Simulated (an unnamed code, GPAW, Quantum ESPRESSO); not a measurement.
# Angle-resolved view of monolayer ZrHBr

Wanted: the bands by layer, the work function or ionisation potential, and valence spectra of monolayer ZrHBr.

Program: unnamed code, Quantum ESPRESSO 7.5 and GPAW 26.7.0. Level of theory: DFT, LDA, plane-wave PAW, default files, scalar-relativistic, in the first sound run; inputs show where later runs differ. Results are calculated unless marked as measured.

Report form: the programs' logs are mostly left out.

**1. Starting point**

The structure is trigonal, space group P-3m1 (No. 164). Conventional cell: a = 3.451 Å, b = 3.451 Å, c = 10.228 Å, α = 90.00°, β = 90.00°, γ = 120.00°. Zr has 4 H at 2.07 to 2.18 Å and 3 Br at 2.76 Å nearest. Nearest to Br lie 3 Zr at 2.76 Å and 1 H at 2.79 Å. Nearest to H lie 4 Zr at 2.07 to 2.18 Å. Farther neighbours and most contacts between anions are not listed.

Coordinates:

```cif
data_structure
_symmetry_space_group_name_H-M 'P 1'
_symmetry_Int_Tables_number 1
_cell_length_a 3.4510
_cell_length_b 3.4510
_cell_length_c 10.2284
_cell_angle_alpha 90.000
_cell_angle_beta 90.000
_cell_angle_gamma 120.000
_cell_volume 105.49
loop_
_atom_site_label
_atom_site_type_symbol
_atom_site_fract_x
_atom_site_fract_y
_atom_site_fract_z
_atom_site_occupancy
Zr1 Zr 0.66667 0.33333 0.35601 1
Zr2 Zr 0.33333 0.66667 0.64399 1
Br3 Br 0.66667 0.33333 0.83119 1
Br4 Br 0.33333 0.66667 0.16881 1
H5 H 0.66667 0.33333 0.55837 1
H6 H 0.33333 0.66667 0.44163 1
```

**2. The crystal that the slab is cut from**

The crystal itself, as given and without relaxation, is the reference for what the surface changes.

Input file input.yaml:

```yaml
crystal:
  lattice:
    - [3.4509752346, 0.0, 0.0]
    - [-1.7254876173, 2.988632221, 0.0]
    - [0.0, 0.0, 10.228425]
  atoms:
    - { symbol: Zr, position: [0.6666666667, 0.3333333333, 0.356008] }
    - { symbol: Zr, position: [0.3333333333, 0.6666666667, 0.643992] }
    - { symbol: Br, position: [0.6666666667, 0.3333333333, 0.831187] }
    - { symbol: Br, position: [0.3333333333, 0.6666666667, 0.168813] }
    - { symbol: H, position: [0.6666666667, 0.3333333333, 0.55837] }
    - { symbol: H, position: [0.3333333333, 0.6666666667, 0.44163] }
kpoints:
  mp_grid: { grid: [12, 12, 4] }
scf:
  occupations: { method: fermi_dirac, width: 0.05 }
  n_extra_bands: 12
hamiltonian:
  xc: lda
  pseudopotentials: { kind: paw }
output:
  forces: true
  stress: true
  efg: { contact_densities: true }
  dos:
    projected: true
    de: 0.05
    e_range: [-30, 12]
    nscf_kmesh: { grid: [18, 18, 6] }
```

Run with:

```bash
$ dft run input.yaml --threads 8 --pin off --max-ram 14336MiB --backend cpu --events-out ev --progress --plain --runs-dir out
```

Wall time 4.4 s (8 threads of AMD EPYC 7B13 (Zen 3), shared host); peak memory 0.71 GiB.

This step gave:

```
free energy                                    : -13579.4227 eV
energy at zero smearing                        : -13579.4140 eV
smearing term TS                               : 0.01730 eV
Fermi energy                                   : 9.683 eV
symmetry operations                            : 12
pressure                                       : -6.321 GPa
zero of energy                                 : Fermi level
share of occupied states in no projected shell : 0.0065 of the occupied states in the window
DOS at the Fermi level                         : 1.804 states/eV/cell
```

The DOS has structure finer than the step of the table below, so its rows give means over 1 eV, whole bins alone (the curve runs from -29.4 to 5.83 eV). Peaks (eV: height): total -27.7: 31.2, -27.5: 28.2, -16.6: 11.3, 2.3: 9.20; Br 4p -6.1: 3.34, -5.0: 3.80, -4.7: 4.41, -4.1: 3.91; Zr 4d -1.7: 6.12, -0.9: 3.95, 0.4: 3.98, 2.3: 7.36; H 1s -7.2: 0.987, -6.1: 1.15, -5.8: 1.66, -4.7: 0.964; Zr 5s -7.2: 0.585, -1.7: 0.474, 4.1: 1.18, 5.1: 1.32.

* holds the states left over by the projection beside any projected weight of its own. Table of DOS by E, zero at the Fermi level; means over each step; 7 of 8 lines; values in states/eV/cell:

```csv
E (eV),total,Br 4p,Zr 4d,H 1s,Zr 5s,Zr 5p*,Br 4s
-28,9.05,0.0449,0.0306,0.0816,0.0257,0,0.0167
-27,2.95,0.00497,0.00636,0.00187,0.00257,0,4.5e-4
-26,0,0,0,0,0,0,0
-25,0,0,0,0,0,0,0
-24,0,0,0,0,0,0,0
-23,0,0,0,0,0,0,0
-22,0,0,0,0,0,0,0
-21,0,0,0,0,0,0,0
-20,0,0,0,0,0,0,0
-19,0,0,0,0,0,0,0
-18,0,0,0,0,0,0,0
-17,3.60,0.0243,0.188,0.00360,0.212,0.0289,3.14
-16,0.405,0.00102,0.0284,5.1e-4,0.00297,0.00260,0.369
-15,0,0,0,0,0,0,0
-14,0,0,0,0,0,0,0
-13,0,0,0,0,0,0,0
-12,0,0,0,0,0,0,0
-11,0,0,0,0,0,0,0
-10,0,0,0,0,0,0,0
-9,0,0,0,0,0,0,0
-8,0.472,0.0655,0.0206,0.201,0.155,0.0122,0.0179
-7,2.26,1.05,0.404,0.461,0.292,0.0352,0.0230
-6,4.38,2.60,0.795,0.722,0.128,0.0925,0.0397
-5,4.53,3.00,0.879,0.486,0.0553,0.0589,0.0549
-4,3.86,2.94,0.583,0.269,0.0144,0.0441,0.0135
-3,0.498,0.419,0.0727,0.00148,3.8e-4,0.00370,2.1e-4
-2,1.17,0.0940,0.898,0.0120,0.0842,0.0738,0.00644
-1,2.14,0.106,1.82,0.0270,0.120,0.0620,0.00207
0,2.09,0.158,1.81,0.0133,0.0312,0.0715,0.00154
1,2.59,0.237,2.19,0.0171,0.0215,0.117,0.0125
2,5.73,0.561,4.57,0.0937,0.0936,0.308,0.103
3,3.92,0.311,3.14,0.0804,0.134,0.183,0.0679
4,2.37,0.138,1.00,0.353,0.497,0.323,0.0619
5,2.53,0.0409,0.491,0.323,0.742,0.914,0.0156
```

Maxima picked by a test of local sharpness, so broad peaks and shoulders can be missing; peaks within 0.45 eV of a curve's cut are left out. Valence peaks, by row:

```csv
photon energy (eV),binding energy (eV),height (% of the maximum within 13 eV),main shell,its share (%)
21.2,6,76.09,Br 4p,66.75
21.2,4.7,100,Br 4p,70.98
21.2,1.6,43.6,Zr 4d,87.72
21.2,0.75,52.3,Zr 4d,92.09
40.8,27.65,344.8,Zr 4p,99.5
40.8,16.7,16.07,Br 4s,52.69
40.8,5.95,75,Zr 4d,42.14
40.8,4.7,94.12,Zr 4d,43.85
40.8,1.6,80.89,Zr 4d,94.79
40.8,0.75,100,Zr 4d,96.54
600,27.65,263.4,Zr 4p,99.51
600,16.7,64.79,Br 4s,91.67
600,6.05,73.42,Br 4p,71.91
600,4.7,100,Br 4p,73.34
600,1.6,51.58,Zr 4d,86.7
600,0.75,61,Zr 4d,92.3
1487,27.65,340.1,Zr 4p,99.61
1487,16.7,87.07,Br 4s,94.66
1487,6.1,73.29,Br 4p,82.01
1487,4.7,100,Br 4p,83.17
1487,1.6,33.24,Zr 4d,75.37
1487,0.8,37.12,Zr 4d,84.89
5415,27.65,447.6,Zr 4p,99.53
5415,16.7,213.4,Br 4s,97.51
5415,6.1,74.14,Br 4p,85.66
5415,4.7,100,Br 4p,87.88
5415,1.6,20.04,Zr 4d,40.79
5415,0.8,18.01,Zr 4d,57.08
```

Recipe: projected DOS times atomic cross section and asymmetry factor (linear light, 10° from the polarisation), occupied states only, Fermi edge at 20 K, a Lorentzian width of 0.05 eV growing by 0.05 eV per eV of binding energy, and a resolution of 0.45 eV. Curves are cut 10 eV under the photon energy, above any shell that the free atom's threshold puts out of reach, or at the lower edge of the window: 11.2 eV at 21.2 eV, 29.4 eV at 40.8 eV, 29.4 eV at 600 eV, 29.4 eV at 1486.7 eV and 29.4 eV at 5414.7 eV. Matrix elements of the solid and inelastic losses aren't modelled, nor non-dipole terms, which matter above 3 keV.

Share of each shell in the spectrum's area (%), by photon energy:

```csv
shell,21.2 eV,40.8 eV,600 eV,1486.7 eV,5414.7 eV
Zr 4p,0.0,62.3,53.4,59.3,57.9
Zr 4d,33.5,22.0,14.4,6.9,1.7
Br 4s,0.0,1.3,10.2,12.1,22.7
Br 4p,58.3,10.4,21.4,20.9,16.4
H 1s,8.0,3.8,0.1,0.0,0.0
```

At the Fermi level the DOS is 1.80 states/eV a cell, and on the broadened curves Zr 4d holds 89 % of the total there.

**3. Relaxing the atoms**

System of this step: ZrHBr. The cell holds 6 atoms: 2 Br, 2 Zr and 2 H. Cell: a = 3.451 Å, b = 3.451 Å, c = 21.775 Å, α = 90.0°, β = 90.0°, γ = 120.0°. It derives from ZrHBr. How the cell was made: sheets cut from a layered crystal; 1 sheet. Regions: L1, 1 atom (1 Br); L2, 1 atom (1 Zr); L3, 1 atom (1 H); in, 2 atoms (1 H and 1 Zr); rest, 1 atom (1 Br). Vacuum lies along c.

Levels and vacuum steps follow bond lengths, so the atoms are relaxed first. A dispersion term is on. Its parameters are those fitted for PBE, a rough choice beside LDA, which binds strongly by itself.

Input file input.yaml:

```yaml
crystal:
  lattice:
    - [3.450975235, 0.0, 0.0]
    - [-1.725487617, 2.988632221, 0.0]
    - [0.0, 0.0, 21.775042781]
  atoms:
    - { symbol: Br, position: [0.666666667, 0.333333333, 0.655568989] }
    - { symbol: Zr, position: [0.333333333, 0.666666667, 0.567637588] }
    - { symbol: H, position: [0.666666667, 0.333333333, 0.527418232] }
    - { symbol: H, position: [0.333333333, 0.666666667, 0.472581768] }
    - { symbol: Zr, position: [0.666666667, 0.333333333, 0.432362412] }
    - { symbol: Br, position: [0.333333333, 0.666666667, 0.344431011] }
kpoints:
  mp_grid: { grid: [12, 12, 1] }
scf:
  occupations: { method: fermi_dirac, width: 0.05 }
  n_extra_bands: 8
hamiltonian:
  xc: lda
  pseudopotentials: { kind: paw }
  dispersion: d3bj
output:
  forces: true
  write_potential: true
  volumetric_format: []
relax:
  f_tol: 0.03
  max_steps: 45
```

It took 3 s on 8 threads; peak memory 0.75 GiB; 19 s of CPU time.

Relaxation path:

```csv
step,energy less that of the first step (eV),largest force component (eV/Å)
1,0.0000,0.7517
2,-0.1232,0.1641
3,-0.1281,0.0450
4,-0.1283,0.0009
```

Forces are held to the 12 operations that the run works with; a distortion that breaks them can't arise in this run.

The atoms that moved most (Å):

```csv
atom,dx,dy,dz,length
Br6,0.000,0.000,0.167,0.167
Br1,0.000,0.000,-0.167,0.167
Zr5,0.000,0.000,0.077,0.077
Zr2,0.000,0.000,-0.077,0.077
```

Final coordinates:

```cif
data_structure
_symmetry_space_group_name_H-M 'P 1'
_symmetry_Int_Tables_number 1
_cell_length_a 3.4510
_cell_length_b 3.4510
_cell_length_c 21.7750
_cell_angle_alpha 90.000
_cell_angle_beta 90.000
_cell_angle_gamma 120.000
_cell_volume 224.58
loop_
_atom_site_label
_atom_site_type_symbol
_atom_site_fract_x
_atom_site_fract_y
_atom_site_fract_z
_atom_site_occupancy
Br1 Br 0.66667 0.33333 0.64790 1
Zr2 Zr 0.33333 0.66667 0.56408 1
H3 H 0.66667 0.33333 0.52722 1
H4 H 0.33333 0.66667 0.47278 1
Zr5 Zr 0.66667 0.33333 0.43592 1
Br6 Br 0.33333 0.66667 0.35210 1
```

This step gave:

```
free energy               : -13580.9540 eV
energy at zero smearing   : -13580.9454 eV
smearing term TS          : 0.01724 eV
Fermi energy              : 2.587 eV
work function, upper face : 3.749 eV
work function, lower face : 3.749 eV
```

The relaxation ends 21 meV an atom lower, with a largest force component of 9.3e-4 eV/Å.

**4. Bands by layer**

The main run: bands along the zone's path, the projected DOS and the planar potential.

Input file input.yaml:

```yaml
crystal:
  lattice:
    - [3.4509752348, -3.0e-10, 0.0]
    - [-1.7254876172, 2.9886322213, 0.0]
    - [0.0, 0.0, 21.775042781]
  atoms:
    - { symbol: Br, position: [0.6666666667, 0.3333333333, 0.6478973799] }
    - { symbol: Zr, position: [0.3333333333, 0.6666666667, 0.5640838871] }
    - { symbol: H, position: [0.6666666667, 0.3333333333, 0.5272228849] }
    - { symbol: H, position: [0.3333333333, 0.6666666667, 0.4727771151] }
    - { symbol: Zr, position: [0.6666666667, 0.3333333333, 0.4359161129] }
    - { symbol: Br, position: [0.3333333333, 0.6666666667, 0.3521026201] }
kpoints:
  mp_grid: { grid: [12, 12, 1] }
scf:
  occupations: { method: fermi_dirac, width: 0.05 }
  n_extra_bands: 8
hamiltonian:
  xc: lda
  pseudopotentials: { kind: paw }
output:
  forces: true
  write_potential: true
  volumetric_format: []
  efg: { contact_densities: true }
  dos:
    projected: true
    de: 0.05
    e_range: [-30, 12]
    method: { smearing: { sigma: 0.15, scheme: gaussian } }
  eigenstates:
    kpoints:
      - [0.33333333, 0.33333333, 0.0]
      - [0.31666667, 0.31666667, 0.0]
      - [0.3, 0.3, 0.0]
      - [0.28333333, 0.28333333, 0.0]
      - [0.26666667, 0.26666667, 0.0]
      - [0.25, 0.25, 0.0]
      # [... 40 more points ...]
      - [0.36666667, 0.26666667, 0.0]
      - [0.35, 0.3, 0.0]
    e_range: [-8.0, 4.0]
    unfold:
      supercell_matrix: [[1, 0, 0], [0, 1, 0], [0, 0, 1]]
      layers:
        axis: 3
        edges: [0.168406, 0.448396, 0.448496, 0.551504, 0.551604, 0.831594]
```

The job ended after 3.2 s (8 threads; peak memory 0.83 GiB; 19 s of CPU time).

Numbers from this step:

```yaml
free_energy: -13579.4231 eV
energy_at_zero_smearing: -13579.4144 eV
fermi_energy: 2.586 eV
share_of_occupied_states_in_no_projected_shell: 0.0067 of the occupied states in the window
dos_at_the_fermi_level: 1.996 states/eV/cell
```

A(k,E), total over k along the path and E. Zero: Fermi level.

Ten even steps from '_' (0.0 eV⁻¹) to '@' (7.7 eV⁻¹), each cell a mean:
```
**==--..__..--++++**##%%@@%%##**++++==--==::....::--++++++##
__::::..::..__::::----::....::--::::======--....________..__
______::::::--::__________________::..::..__________________
____________..--==--..______..::::..::..::::::::::..________
==--::::::..______::--++==++----====::..__________..::::--==
____::..____..::::::--========::..__________________..::..__
______..::::::::::::........::--::______________..::..______
______________..::::..........::::--::::::........__________
__________::::..__________________..::::..__________________
::::::::..________________________________......::::::::::::
____________________________________________________________
____________________________________________________________
______________________..::..________________________________
______________::==++%%@@@@@@%%++====::______________________
________..--++====**==::....--**==--++++++======--__________
==========--------..____....____----::----------++##++======
____..--==::..::::::::......::::::::____..::..::::--++::____
==++==::....----__________________----________________--====
------::--==::______________________..--::----============--
##**++==--::::::..______________..::::::==--..______..--==##
____..::::..______..::::::::::::..________..::::::::--::..__
__________..::..____________________::::::::::::::::..______
```
Columns: k along the path (Å⁻¹) from 0 to 2.87; rows upwards: E (eV) from -7.7 to 2.44.

A(k,E), top over k along the path and E. Zero: Fermi level.

Ten even steps from '0' (0.01 eV⁻¹) to '9' (3.54 eV⁻¹), each cell a mean:
```
532101334456765433333211123445
011111012221012222333211000000
000112210000000002110000000000
000000123210001111111111100000
332111000124333232100000001123
002100111123332100000000000200
000021111110001210000000121000
000000001111111112121111100000
000001110000000000110000000000
011000000000000000000111111110
000000000000000000000000000000
000000000000000000000000000000
000000000001210000000000000000
000000025589998554200000000000
000013433531113532455544300000
333333233100000032222223464333
001342122211111222001111125200
454201330000000003300000000344
332234200000000000132223333333
654432111000000012124310001246
001110000121111100000122222210
000000100000000000111111111000
```
Columns: k along the path (Å⁻¹) from 0 to 2.87; rows upwards: E (eV) from -7.7 to 2.44.

A(k,E), middle over k along the path and E. Zero: Fermi level.

Values in eV⁻¹, 12 rows by 16 columns, each cell a mean:
```
0.90 0.68 0.42 0.56 1.02 1.34 1.49 1.40 1.10 0.93 0.92 0.68 0.38 0.50 0.75 0.94
0.05 0.21 0.41 0.74 0.47 0.11 0.07 0.08 0.26 0.41 0.39 0.37 0.46 0.13 0.04 0.05
0.52 0.47 0.43 0.39 0.47 0.84 1.05 1.01 0.87 0.72 0.50 0.29 0.17 0.46 0.46 0.53
0.02 0.15 0.30 0.36 0.60 0.80 0.58 0.68 0.56 0.27 0.20 0.20 0.24 0.27 0.17 0.02
0.11 0.21 0.44 0.43 0.36 0.07 0.05 0.05 0.19 0.47 0.53 0.45 0.45 0.43 0.23 0.11
0.60 0.45 0.14 0.03 0.01 0.01 0.01 0.01 0.01 0.02 0.05 0.13 0.15 0.19 0.41 0.60
0.01 0.01 0.01 0.01 0.01 0.02 0.03 0.02 0.02 0.01 0.01 0.01 0.01 0.01 0.01 0.01
0.02 0.03 0.07 0.24 0.39 0.55 0.54 0.53 0.52 0.30 0.11 0.06 0.04 0.03 0.02 0.02
0.65 0.64 0.67 0.55 0.39 0.25 0.32 0.28 0.25 0.51 0.72 0.77 0.73 0.76 0.66 0.65
0.28 0.32 0.25 0.11 0.14 0.06 0.03 0.03 0.13 0.11 0.09 0.10 0.11 0.11 0.18 0.26
0.99 0.70 0.33 0.32 0.24 0.06 0.02 0.03 0.17 0.31 0.36 0.63 0.73 0.78 0.80 0.98
0.04 0.25 0.57 0.64 0.12 0.24 0.28 0.27 0.14 0.41 0.61 0.41 0.30 0.32 0.30 0.06
```
Columns: k along the path (Å⁻¹) from 0 to 2.87; rows upwards: E (eV) from -7.7 to 2.44.

Peaks of A(k,E) at the labelled points: for each region the eleven nearest the zero at most, each over 6 % of that point's highest, and the highest may be left out; weight and spread sum the levels within three half widths or 0.3 eV, so near peaks share levels. Peaks of the spectral function, the first 40 of 65 rows:

```csv
point,weight on,E (eV),A (1/eV),weight near the peak,rms spread of levels (eV)
K,total,-6.54,13.82,4,0.086
K,total,-6.38,11.06,4,0.086
K,total,-5.8,12.92,2,0
K,total,-4.8,12.79,2,0
K,total,-1.88,6.385,1,0
K,total,0.34,6.623,2,0.116
K,total,0.56,6.562,2,0.116
K,total,2.2,16.42,3,0.021
K,top,-6.54,4.396,1.573,0.084
K,top,-6.38,5.158,1.573,0.084
K,top,-5.8,5.652,0.876,0
K,top,-4.8,4.488,0.701,0
K,top,-1.88,1.18,0.184,0
K,top,0.34,2.602,0.764,0.116
K,top,0.56,2.43,0.764,0.116
K,top,2.2,5.847,1.062,0.021
K,middle,-6.54,5.023,0.853,0.042
K,middle,-5.8,1.609,0.247,0
K,middle,-4.8,3.813,0.597,0
K,middle,-1.88,4.02,0.631,0
K,middle,0.34,1.409,0.47,0.115
K,middle,0.56,1.695,0.47,0.115
K,middle,2.2,4.708,0.874,0.022
Γ,total,-7.16,6.37,1,0
Γ,total,-4.98,6.295,1,0
Γ,total,-4.06,6.709,1,0
Γ,total,-3.62,20.24,4,0.026
Γ,total,-0.78,6.344,1,0
Γ,total,0,12.48,2,0
Γ,total,0.5,12.78,2,0
Γ,total,2.12,14.96,4,0.056
Γ,total,2.22,14.74,4,0.056
Γ,top,-7.16,2.354,0.37,0
Γ,top,-4.98,2.34,0.371,0
Γ,top,-4.06,2.146,0.311,0
Γ,top,-3.62,9.782,1.937,0.026
Γ,top,-0.78,2.275,0.359,0
Γ,top,0,3.919,0.626,0
Γ,top,0.5,4.701,0.737,0
Γ,top,2.12,5.121,1.332,0.056
```

(Part 1 of 3 ends here.)

[Logs are printed without paths, hosts, clocks, repeated set-up lines and the standing remarks that a program may print on its own settings, such as how far it seeks lower states.]

[Hosts, paths, dates, database ids (printed as entryN), source tags and the programs' standing remarks are cut or masked in the printed files.]

[Maps of the electrostatic potential energy from the unnamed code leave out the sawtooth potential of an applied field or a dipole correction, so their vacuum need not be flat; work functions include it.]
